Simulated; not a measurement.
**Electron–phonon scattering in LaB6 (Pm-3m)**

Wanted: the electron–phonon coupling λ, α²F(ω) and the phonon-limited resistivity of LaB6 (Pm-3m), on meshes from cheap to dear.

Calculated with an electronic-structure code; DFT PBE, scalar-relativistic, plane waves, PAW; PAW set soft_1.

**Measured values to reproduce.**

“Screened moments and extrinsic in-gap states in samarium hexaboride” (2018, pmc:5906653) quotes from earlier work for LaB6 (literature value): Sommerfeld coefficient γ (Sommerfeld constant of non-magnetic analog) 2 mJ/(mol K²).

This is a report of a sequence of runs, with most program output left out.

## Step 1: Set-up

The structure is cubic, space group Pm-3m (No. 221). Conventional cell: a = 4.157 Å, b = 4.157 Å, c = 4.157 Å, α = 90.00°, β = 90.00°, γ = 90.00°. Nearest to La lie 24 B at 3.05 Å. Nearest to B lie 6 B at 1.64 to 2.51 Å and 4 La at 3.05 Å. Farther neighbours are not listed.

## Step 2: Relaxing cell and atoms

The structure is brought to rest under this functional.

input.yaml reads:

```yaml
crystal:
  lattice:
    - [4.157, 0.0, 0.0]
    - [0.0, 4.157, 0.0]
    - [0.0, 0.0, 4.157]
  atoms:
    - { symbol: La, position: [0.0, 0.0, 0.0] }
    - { symbol: B, position: [0.1975, 0.5, 0.5] }
    - { symbol: B, position: [0.5, 0.1975, 0.5] }
    - { symbol: B, position: [0.8025, 0.5, 0.5] }
    - { symbol: B, position: [0.5, 0.8025, 0.5] }
    - { symbol: B, position: [0.5, 0.5, 0.1975] }
    - { symbol: B, position: [0.5, 0.5, 0.8025] }
kpoints:
  mp_grid: { grid: [6, 6, 6] }
hamiltonian:
  xc: pbe
  pseudopotentials: { kind: paw, paw: { folder: soft_1 } }
scf:
  occupations: { method: gaussian, width: 0.1 }
output:
  forces: true
  stress: true
  eigenvalues: true
relax:
  adjacent_minimum: "off"
  f_tol: 0.005
  max_steps: 80
  cell: { stress_tol: 0.05 }
```

On the command line:

```bash
dft run input.yaml --threads 8 --pin off --max-ram 20480MiB --backend cpu --events-out ev --progress --plain --runs-dir out
```

Wall time 7.7 s (8 threads of Arm Neoverse N1, shared host); peak memory 0.44 GiB; 46 s of CPU time.

Step by step:

| step | energy less that of the first step (eV) | largest force component (eV/Å) | pressure (GPa) | volume (Å³) |
| --- | --- | --- | --- | --- |
| 1 | 0.0000 | 0.5922 | -0.68 | 71.84 |
| 2 | -0.0118 | 0.3132 | -0.69 | 71.91 |
| 3 | -0.0170 | 0.0047 | 0.27 | 71.60 |
| 4 | -0.0170 | 0.0037 | -0.07 | 71.74 |
| 5 | -0.0170 | 0.0001 | 0.00 | 71.71 |
| 6* | -0.0169 | 0.0001 | 0.00 | 71.71 |

Relaxation steps marked * repeat the geometry before them on a plane-wave basis chosen anew for their cell, so energy and pressure can jump there.

Forces are held to the 48 operations that the run works with; a distortion that breaks them can't arise in this run.

| conventional cell, symmetrised | before | after | change |
| --- | --- | --- | --- |
| a (Å) | 4.157 | 4.155 | -0.1 % |
| b (Å) | 4.157 | 4.155 | -0.1 % |
| c (Å) | 4.157 | 4.155 | -0.1 % |
| volume (Å³/atom) | 10.26 | 10.24 | -0.2 % |

Final coordinates:

```cif
data_structure
_symmetry_space_group_name_H-M 'P 1'
_symmetry_Int_Tables_number 1
_cell_length_a 4.1546
_cell_length_b 4.1546
_cell_length_c 4.1546
_cell_angle_alpha 90.000
_cell_angle_beta 90.000
_cell_angle_gamma 90.000
_cell_volume 71.71
loop_
_atom_site_label
_atom_site_type_symbol
_atom_site_fract_x
_atom_site_fract_y
_atom_site_fract_z
_atom_site_occupancy
La1 La 0.00000 0.00000 0.00000 1
B2 B 0.19976 0.50000 0.50000 1
B3 B 0.50000 0.19976 0.50000 1
B4 B 0.80024 0.50000 0.50000 1
B5 B 0.50000 0.80024 0.50000 1
B6 B 0.50000 0.50000 0.19976 1
B7 B 0.50000 0.50000 0.80024 1
```

This step gave:

- pressure: -2.03e-4 GPa
- volume per atom: 10.24 Å³/atom
- metallic on mesh: yes
- gap on the k-mesh: 0 eV

The largest force is now 6.4e-5 eV/Å and the largest stress component 2.0e-4 GPa.

## Step 3: Relaxing tightly for phonons

No force is left; the cell is relaxed once more with another smearing and tight thresholds.

input.yaml, the sections that differ from step 2:

```yaml
crystal:
  lattice:
    - [4.1546086034, 0.0, 0.0]
    - [0.0, 4.1546086034, 0.0]
    - [0.0, 0.0, 4.1546086034]
  atoms:
    - { symbol: La, position: [0.0, 0.0, 0.0] }
    - { symbol: B, position: [0.1997557162, 0.5, 0.5] }
    - { symbol: B, position: [0.5, 0.1997557162, 0.5] }
    - { symbol: B, position: [0.8002442838, 0.5, 0.5] }
    - { symbol: B, position: [0.5, 0.8002442838, 0.5] }
    - { symbol: B, position: [0.5, 0.5, 0.1997557162] }
    - { symbol: B, position: [0.5, 0.5, 0.8002442838] }
scf:
  occupations: { method: methfessel_paxton, width: 0.2 }
relax:
  adjacent_minimum: "off"
  f_tol: 0.001
  max_steps: 60
  cell: { stress_tol: 0.01 }
# kpoints, hamiltonian, output: as in step 2
```

Run time: 4.9 s. Hardware: 8 threads; peak memory 0.44 GiB; 28 s of CPU time.

Little changed from the start: no atom moved by 0.005 Å and no cell edge by 0.1 %.

Numbers from this step:

| Quantity | Value |
| --- | --- |
| pressure | 0.001517 GPa |

The largest force is now 8.2e-5 eV/Å and the largest stress component 0.0015 GPa, small enough for phonons.

## Step 4: Phonons: q 2×2×2, k 4×4×4

Before any scattering is computed, the phonons show whether the structure is a minimum.

input.yaml reads:

```yaml
crystal:
  lattice:
    - [4.1545973604, 0.0, 0.0]
    - [0.0, 4.1545973604, 0.0]
    - [0.0, 0.0, 4.1545973604]
  atoms:
    - { symbol: La, position: [0.0, 0.0, 0.0] }
    - { symbol: B, position: [0.1997760146, 0.5, 0.5] }
    - { symbol: B, position: [0.5, 0.1997760146, 0.5] }
    - { symbol: B, position: [0.8002239854, 0.5, 0.5] }
    - { symbol: B, position: [0.5, 0.8002239854, 0.5] }
    - { symbol: B, position: [0.5, 0.5, 0.1997760146] }
    - { symbol: B, position: [0.5, 0.5, 0.8002239854] }
kpoints:
  mp_grid: { grid: [4, 4, 4] }
hamiltonian:
  xc: pbe
  pseudopotentials: { kind: paw, paw: { folder: soft_1 } }
scf:
  occupations: { method: methfessel_paxton, width: 0.2 }
output:
  eigenvalues: true
phonons:
  method: dfpt
  qmesh: [2, 2, 2]
  temperatures: { t_max: 1000, t_step: 50 }
  qpath:
    path:
      - [[0.0, 0.0, 0.0], [0.0, 0.5, 0.0], [0.5, 0.5, 0.0], [0.0, 0.0, 0.0], [0.5, 0.5, 0.5], [0.0, 0.5, 0.0]]
      - [[0.5, 0.5, 0.5], [0.5, 0.5, 0.0]]
    npoints: 10
```

The job ended after 35 s (8 threads; peak memory 1.2 GiB).

This step gave:

- share of imaginary modes in the plain interpolation between solved wavevectors: 1.00e-4
- highest frequency, solved or plainly interpolated: 1236 cm⁻¹

Solved on the 2×2×2 mesh alone; all other wavevectors are interpolated. The phonon branches at the labelled points (cm⁻¹):

```csv
point,branch 1,branch 2,branch 3,branch 4,branch 18,branch 19,branch 20,branch 21
Γ,0,0,0,179,841,1084,1084,1236
halfway,61,74,74,203,867,1065,1089,1213
X,-24,90,90,249,888,1046,1101,1184
halfway,70,91,97,274,907,1075,1112,1171
M,92,105,105,272,924,1122,1122,1138
halfway,74,84,86,231,889,1074,1093,1196
Γ,0,0,0,179,841,1084,1084,1236
halfway,87,87,90,310,908,1094,1094,1184
R,101,101,101,265,946,1139,1139,1139
halfway,87,96,98,322,926,1096,1121,1162
X,-24,90,90,249,888,1046,1101,1184
jump to R,101,101,101,265,946,1139,1139,1139
halfway,97,103,103,269,939,1131,1131,1138
M,92,105,105,272,924,1122,1122,1138
```

Lowest modes at the softest wavevector of the mesh. The modes at q = (0.000, 0.000, 0.500) (shares of kinetic energy by element, %) (negative means imaginary):

```csv
mode,frequency (cm⁻¹),La %,B %
1,-24.3,100,0
2,89.9,100,0
3,89.9,100,0
4,249.1,0,100
5,249.1,0,100
6,418.6,0,100
```

Displacements in mode 1 (-24.3 cm⁻¹), the largest set to 1, in the home cell:
```
La1  0.00  0.00  1.00
B2  -0.04  0.00  0.00
B3   0.00 -0.04  0.00
B4   0.04  0.00  0.00
B5   0.00  0.04  0.00
B6   0.00  0.00 -0.02
B7   0.00  0.00  0.02
```

Displacements in mode 5 (249.1 cm⁻¹), the largest set to 1, in the home cell (x, y, z of the real part, then of the imaginary part):
```
La1  0.00  0.00  0.00  0.00  0.00  0.00
B2   0.36  0.99  0.00 -0.30  0.12  0.00
B3   0.38  0.95  0.00 -0.31  0.11  0.00
B4   0.36  0.99  0.00 -0.30  0.12  0.00
B5   0.38  0.95  0.00 -0.31  0.11  0.00
B6   0.24  0.63  0.00 -0.20  0.08  0.00
B7   0.24  0.63  0.00 -0.20  0.08  0.00
```

Among the solved wavevectors the lowest mode, translations apart, is -24.3 cm⁻¹, imaginary.

## Step 5: Lattice stability: q 2×2×2, k 6×6×6

An imaginary mode on so few k-points may come from the sampling, so the phonons are repeated with another k mesh.

input.yaml, as its differences from that of step 4:

```diff
@@ -14,3 +14,3 @@
 kpoints:
-  mp_grid: { grid: [4, 4, 4] }
+  mp_grid: { grid: [6, 6, 6] }
 hamiltonian:
```

It took 68 s on 8 threads; peak memory 0.72 GiB.

This step gave:

```
zero point energy                                                              : 0.7691 eV/cell
share of imaginary modes in the plain interpolation between solved wavevectors : 0
highest frequency, solved or plainly interpolated                              : 1250 cm⁻¹
Debye temperature (second moment)                                              : 1249 K
```

Solved on the 2×2×2 mesh alone; all other wavevectors are interpolated. The phonon branches at the labelled points (cm⁻¹):

```csv
point,branch 1,branch 2,branch 3,branch 4,branch 18,branch 19,branch 20,branch 21
Γ,0,0,0,180,843,1098,1098,1250
halfway,76,76,94,205,868,1097,1107,1231
X,94,94,96,249,889,1096,1123,1206
halfway,94,101,102,274,907,1106,1126,1187
M,94,109,109,274,924,1130,1130,1153
halfway,88,92,100,232,889,1102,1112,1213
Γ,0,0,0,180,843,1098,1098,1250
halfway,97,97,100,314,908,1114,1114,1196
R,103,103,103,273,947,1142,1142,1142
halfway,99,100,104,328,925,1116,1131,1173
X,94,94,96,249,889,1096,1123,1206
jump to R,103,103,103,273,947,1142,1142,1142
halfway,99,106,106,273,939,1136,1136,1148
M,94,109,109,274,924,1130,1130,1153
```

Among the solved wavevectors the lowest mode, translations apart, is 94 cm⁻¹, so these are real on this k mesh.

## Step 6: Coupling and resistivity: q 2×2×2, k 6×6×6, scattering 8×8×8

Phonons, couplings and the Boltzmann equation in one run.

input.yaml, as its differences from that of step 5:

```diff
@@ -31 +31,5 @@
     npoints: 10
+  electrical_resistivity:
+    mesh: [8, 8, 8]
+    temperatures: [20.0, 50.0, 80.0, 100.0, 150.0, 200.0, 273.0, 300.0, 400.0, 500.0, 600.0, 800.0]
+  superconductivity: { mesh: [8, 8, 8] }
```

Run time: 11 min. Hardware: 8 threads; peak memory 5.7 GiB; 82 min of CPU time.

Numbers from this step:

```
resistivity at 300 K                 : 13.96 μΩ cm
coupling constant λ                  : 0.2338
density of states at the Fermi level : 0.4812 states/eV a spin and cell
log mean phonon energy ħω_log        : 27.81 meV
transport coupling constant λ_tr     : 0.2627, 0.2627, 0.2627 (xx, yy, zz)
Drude plasma energy                  : 4.351, 4.351, 4.351 eV (xx, yy, zz)
resistivity times mean free path     : 22.3, 22.3, 22.3 × 10⁻¹⁶ Ω m² (xx, yy, zz)
second-moment phonon energy ħω₂      : 58.35 meV
```

Resistivity, by row:

| T (K) | ρ_xx (μΩ cm) | ρ_yy | ρ_zz | ρ by Ziman's lowest order, mean | ρ by relaxation times, mean | within 2 % of the coarser mesh |
| --- | --- | --- | --- | --- | --- | --- |
| 20 | 0.01067 | 0.01067 | 0.01067 | 0.02595 | 0.01081 | no |
| 50 | 0.6916 | 0.6916 | 0.6916 | 0.8624 | 0.6817 | no |
| 80 | 1.894 | 1.894 | 1.894 | 2.074 | 1.841 | no |
| 100 | 2.717 | 2.717 | 2.717 | 2.917 | 2.633 | no |
| 150 | 4.953 | 4.953 | 4.953 | 5.282 | 4.788 | no |
| 200 | 7.618 | 7.618 | 7.618 | 8.128 | 7.361 | no |
| 273 | 12.16 | 12.16 | 12.16 | 12.88 | 11.76 | no |
| 300 | 13.96 | 13.96 | 13.96 | 14.72 | 13.5 | no |
| 400 | 20.71 | 20.71 | 20.71 | 21.53 | 20.05 | no |
| 500 | 27.22 | 27.22 | 27.22 | 28.05 | 26.33 | no |
| 600 | 33.28 | 33.28 | 33.28 | 34.19 | 32.16 | no |
| 800 | 44.2 | 44.2 | 44.2 | 45.44 | 42.61 | no |

Some states were left unconverged by the eigensolver. By its own test the run is not converged in the mesh. λ = 0.234 and 14.0 μΩ cm at 300 K. The run's own test puts 167 % between its two finest meshes on the component of the resistivity at 300 K that moves most, so it is not converged. By the run's own test λ moves by 116 % between its two finest scattering meshes.

[end of part 1 of 2]

[Logs are printed without paths, hosts, clocks, repeated set-up lines and the standing remarks that a program may print on its own settings, such as how far it seeks lower states.]

[Hosts, paths, dates, database ids (printed as entryN), source tags and the programs' standing remarks are cut or masked in the printed files.]
